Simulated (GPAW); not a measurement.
# The (110) face of bcc K (4-atom slab): surface electronic structure, part 3 of 3

How far below the vacuum do the levels of the (110) face of bcc K (4-atom slab) lie, and where along the normal do they sit?

GPAW 26.7.0; DFT, PBEsol, PAW datasets of GPAW, plane waves, scalar-relativistic.

So far, work function, upper face (eV): step 2 (relaxation) 2.43; step 3 (layer-resolved bands, DOS and potential) 2.42.

### Step 4. Other settings

This step: DFT, PBEsol, PAW datasets of GPAW, plane waves, scalar-relativistic; changed: occupations = "marzari-vanderbilt", width = 0.2 (GPAW 26.7.0).

Other settings are tried.

run.py

```python
import json
import numpy as np
from ase import Atoms
from ase.parallel import paropen
from gpaw import GPAW, PW, FermiDirac, Mixer, MixerDif, setup_paths

setup_paths.insert(0, '.')
atoms = Atoms(['K', 'K', 'K', 'K'],
              cell=[[4.524983, 0.0, 0.0], [-6.03331, 4.266195, 0.0], [0.0, 0.0, 24.083899]],
              scaled_positions=[[1.0, 1.0, 0.73011], [1.0, 0.5, 0.576703], [1.0, 1.0, 0.423297], [1.0, 0.5, 0.26989]],
              pbc=(True, True, True))
params = dict(mode=PW(420),
              xc='PBEsol',
              kpts={'size': (14, 14, 1), 'gamma': True},
              occupations={'name': 'marzari-vanderbilt', 'width': 0.2},
              nbands=-16,
              maxiter=200,
              txt='gs.txt',
              mixer=Mixer(0.05, 8, 80))
atoms.calc = calc = GPAW(**params)
atoms.get_potential_energy()
ef = calc.get_fermi_level()
nk, ns = len(calc.get_ibz_k_points()), calc.get_number_of_spins()
out = dict(free=atoms.get_potential_energy(force_consistent=True), ef=ef, nel=calc.get_number_of_electrons(), cell=atoms.cell[:], frac=atoms.get_scaled_positions(wrap=False),
           eig=[[calc.get_eigenvalues(k, s) for k in range(nk)] for s in range(ns)], forces=atoms.get_forces(apply_constraint=False))
out['v'] = calc.get_electrostatic_potential().mean(axis=(0, 1))
dos = calc.dos(shift_fermi_level=False)
e = ef + np.arange(-30, 12, 0.05)
out['e'], out['dos'] = e - ef, dos.raw_dos(e, width=0.15)
with paropen('out.json', 'w') as f:
    json.dump(out, f, default=lambda a: a.tolist())
```

Launch:

```console
$ gpaw-setup -f PBEsol K > setup.log
$ OMP_NUM_THREADS=1 mpirun -n 4 gpaw python run.py > run.log
```

Numbers of over 12 decimals in the logs are rounded to 6 here.

The program printed:

```text
__  _  _
 | _ |_)|_||  |
 |__||  | ||/\| - 26.7.0

units:  Angstrom and eV
cores:  4
OpenMP: True

Versions:

Paths:

Git-hashes:

OMP_NUM_THREADS: 1

Environment variables:
  GPAW_CPUPY:          False
  GPAW_DEBUG:          False
  GPAW_MPI_BACKEND:    cgpaw
  GPAW_MPI_OPTIONS:    None
  GPAW_NO_C_EXTENSION: False
  GPAW_NO_GPU_MPI:     False
  GPAW_TRACE:          False
  GPAW_USE_GPUS:       False

Input parameters:
  mode=PW(ecut=420.0),
  kpts=MonkhorstPack(size=(14, 14, 1), gamma=True),
  maxiter=200,
  mixer=Pulay(name='pulay', nmaxold=8, beta=0.05, weight=80, sigma=0.015, g_ss=None),
  nbands=-16,
  occupations=Occupations(name='marzari-vanderbilt', width=0.2),
  xc=XC(name='PBEsol')

Diagonalizing LCAO Hamiltonian
Converting LCAO to pw mode

         K

              K

         K

              K

Atoms  # Å, Bohr magnetons
|   | symbol |         x |        y |         z |    initial magnetic moments |
|---|--------|-----------|----------|-----------|-----------------------------|
| 0 |      K | -1.508327 | 4.266195 | 17.583895 | ( 0.0000,  0.0000,  0.0000) |
| 1 |      K |  1.508328 | 2.133097 | 13.889257 | ( 0.0000,  0.0000,  0.0000) |
| 2 |      K | -1.508327 | 4.266195 | 10.194642 | ( 0.0000,  0.0000,  0.0000) |
| 3 |      K |  1.508328 | 2.133097 |  6.500004 | ( 0.0000,  0.0000,  0.0000) |

Unit cell  # Å
| periodic |         x |        y |         z |   lengths |     angles |
|----------|-----------|----------|-----------|-----------|------------|
|      yes |  4.524983 | 0.000000 |  0.000000 |  4.524983 |  90.000000 |
|      yes | -6.033310 | 4.266195 |  0.000000 |  7.389266 |  90.000000 |
|      yes |  0.000000 | 0.000000 | 24.083899 | 24.083899 | 144.735607 |

Number of symmetries: 2
Symmetry operations  # r_c * U_cc + t_c -> r_c
|   | kind |            matrix            |
|---|------|------------------------------|
| 0 |  E   |  1, 0, 0,  0, 1, 0,  0, 0, 1 |
| 1 |  C2  | -1, 0, 0,  0,-1, 0,  0, 0, 1 |

BZ-sampling:
  Number of BZ points: 196
  Number of IBZ points: 100

  Monkhorst-Pack size: [14, 14, 1]
  Monkhorst-Pack shift: [0.035714, 0.035714, 0.0]

K-points  # in reciprocal-cell coordinates
|     |                                coordinates |     weight |
|-----|--------------------------------------------|------------|
|   0 | (  0.00000000,   0.00000000,   0.00000000) | 0.00510204 |
|   1 | (  0.00000000,   0.07142857,   0.00000000) | 0.01020408 |
|   2 | (  0.00000000,   0.14285714,   0.00000000) | 0.01020408 |
|   3 | (  0.00000000,   0.21428571,   0.00000000) | 0.01020408 |
|   4 | (  0.00000000,   0.28571429,   0.00000000) | 0.01020408 |
|   5 | (  0.00000000,   0.35714286,   0.00000000) | 0.01020408 |
|   6 | (  0.00000000,   0.42857143,   0.00000000) | 0.01020408 |
|   7 | (  0.00000000,   0.50000000,   0.00000000) | 0.00510204 |
|   8 | (  0.07142857,  -0.42857143,   0.00000000) | 0.01020408 |
|   9 | (  0.07142857,  -0.35714286,   0.00000000) | 0.01020408 |
| ... |                                            |            |
|  99 | (  0.50000000,   0.50000000,   0.00000000) | 0.00510204 |

Plane wave coefficients: 9141
Cutoff: 420.0 eV

Spin-components: 1 (collinear spins)
Bands:           34
Projectors:      20
Spin-degeneracy: 2
Datatype:        complex128

  Storage: CPU
  Wave functions: 496_182_400 bytes (124_045_600 per core)
  Projectors: 262_684_800 bytes (65_671_200 per core)

Parallelization:
  kpt:    4
  domain: 1
  band:   1

Density:
  Valence electrons: 36.0
  Components: 1
  Grid points: [ 24  35 120]
  Charge: 0.0  # |e|

Potential:
  Grid points: [ 24  35 120]

species:
  K:
    name:    Potassium
    Z:       19.0
    valence: 9
    core:    10
    charge:  0.0  # [|e|]
    compensation charges:
      type: gauss
      rc: 0.35  # [Å]
      lmax: 2
    cutoffs:
      filter: 1.91  # [Å]
      core: 1.27  # [Å]
    projectors
    | kind |    occ | energy [eV] | rcut [Å] |
    |------|--------|-------------|----------|
    |   3s |  2.000 |     -35.262 |    1.122 |
    |   4s |  1.000 |      -2.301 |    1.122 |
    |   3p |  6.000 |     -18.797 |    1.106 |
    |    p |        |       8.414 |    1.106 |
    |    d |        |       0.000 |    0.937 |

    Using partial waves for K as LCAO basis

Reference energy: -65441.702236  # eV

eigensolver:
  PPCG
  Converge bands: occupied
  niter=2

density mixing:
  Pulay-Mixer
  Linear mixing parameters: 0.05
  Old densities: 8
  Fourier metric: weight=80, sigma=0.015

occupation numbers:
  Marzari-Vanderbilt:
    width: 0.2000  # eV

poisson solver:
  ecut: 3360.0  # eV

xc functional:
  name: PBEsol with 2 nearest neighbor stencil

Initialization done in: 6.650 s

convergence criteria:
- Maximum [total energy] change in last 3 cyles: 0.0005 eV / valence electron
- Maximum integral of absolute [dens]ity change: 0.0001 electrons / valence electron
- Maximum integral of absolute [eigenst]ate change: 4e-08 eV^2 / valence electron
maximum number of iterations: 200

SCF iterations
|iter     |     time |      energy | eigst |  dens |
|---------|----------|-------------|-------|-------|
|iter:   1|       0s |   -5.717346 | +0.00 |       |
|iter:   2|      34s |   -5.613554 | -1.88 | -1.23 |
|iter:   3|      70s |   -4.928898 | -1.45 | -1.27 |
|iter:   4|     105s |   -4.884215 | -3.09 | -1.57 |
|iter:   5|     141s |   -4.811012 | -2.29 | -1.62 |
|iter:   6|     177s |   -4.812989 | -4.48 | -1.71 |
|iter:   7|     213s |   -4.824330c| -3.00 | -1.77 |
|iter:   8|     249s |   -4.822676c| -4.65 | -2.31 |
|iter:   9|     284s |   -4.821244c| -4.00 | -2.45 |
|iter:  10|     320s |   -4.821206c| -5.73 | -3.12 |
|iter:  11|     355s |   -4.821238c| -6.19 | -3.20 |
|iter:  12|     390s |   -4.821255c| -6.68 | -3.38 |
|iter:  13|     423s |   -4.821255c| -7.40 | -3.95 |
|iter:  14|     458s |   -4.821255c| -7.82c| -4.12c|

Converged in 14 steps
SCF loop duration: 492.526 s (35.180 s/step)
Energy contributions relative to reference atoms: (reference = -65441.702236)

Energy contributions:
  Kinetic:         -13.430594
  Coulomb:          15.609336
  Zero:             -2.599656
  External:          0.000000
  Xc:               -4.395081
  Entropy:          -0.005261
  Spinorbit:         0.000000
  ----------------------------
  Free energy:      -4.821255
  Extrapolated:     -4.821255

dipole moment: (-22.006700, -31.122158, -0.000120)  # |e|*Ang

Fermi level: -0.201
Eigenvalues  # (at kpt = [0.000, 0.000, 0.000])
| band index |      eig [eV] | occ [0-2] |
|------------|---------------|-----------|
|          0 |       -32.376 |     2.000 |
|        ... |               |           |
|         12 |       -15.710 |     2.000 |
|         13 |       -15.704 |     2.000 |
|         14 |       -15.697 |     2.000 |
|         15 |       -15.696 |     2.000 |
|         16 |        -2.273 |     2.000 |
|         17 |        -1.898 |     2.000 |
|         18 |        -1.276 |     2.000 |
|         19 |        -0.486 |     2.167 |
|         20 |         0.418 |     0.000 |
|         21 |         1.091 |     0.000 |
|         22 |         1.635 |     0.000 |
|         23 |         2.626 |     0.000 |
|         24 |         2.719 |     0.000 |
|         25 |         3.014 |     0.000 |
|         26 |         3.190 |     0.000 |
|         27 |         3.530 |     0.000 |
|        ... |               |           |
|         33 |         4.768 |     0.000 |

No gap
No difference between direct/indirect transitions

Forces  # eV/Ang
|       x |       y |        z |
|---------|---------|----------|
| 0.00000 | 0.00000 | -0.01628 |  # K    0
| 0.00000 | 0.00000 |  0.01560 |  # K    1
| 0.00000 | 0.00000 | -0.01633 |  # K    2
| 0.00000 | 0.00000 |  0.01814 |  # K    3

Force computation time: 1.298  # s
```

Run time: 8.4 min. Hardware: 4 MPI ranks of Arm Neoverse N1, shared host; 34 min of CPU time.

The run finished with changed settings (occupations = "marzari-vanderbilt" and width = 0.2); it serves as a test.

Side by side:

```
                               quantity  this run  sound run  difference
                       free energy (eV)   -4.8213    -4.8351      0.0138
                      Fermi energy (eV)  -0.20134   -0.20738     0.00604
         work function, upper face (eV)    2.4098     2.4175    -0.00770
         work function, lower face (eV)    2.4098     2.4175    -0.00770
DOS at the Fermi level (states/eV/cell)     3.311      3.326     -0.0150
```

### Step 5. Outcome

| Property | Result |
| --- | --- |
| work function | 2.42 eV |

In words: The Fermi level of the (110) face of bcc K (4-atom slab) lies 2.42 eV below the vacuum. Small or evenly spaced maxima in the DOS and spectra can be ripples of the k-mesh or the slab's few quantum-well levels. The slab's own atoms span 11.1 Å, so bulk bands appear as a few quantum-well levels, and states of the two faces can mix.

[Logs are printed without paths, hosts, clocks, repeated set-up lines and the standing remarks that a program may print on its own settings, such as how far it seeks lower states.]

[Hosts, paths, dates, database ids (printed as entryN), source tags and the programs' standing remarks are cut or masked in the printed files.]

[Maps of the electrostatic potential energy from the unnamed code leave out the sawtooth potential of an applied field or a dipole correction, so their vacuum need not be flat; work functions include it.]
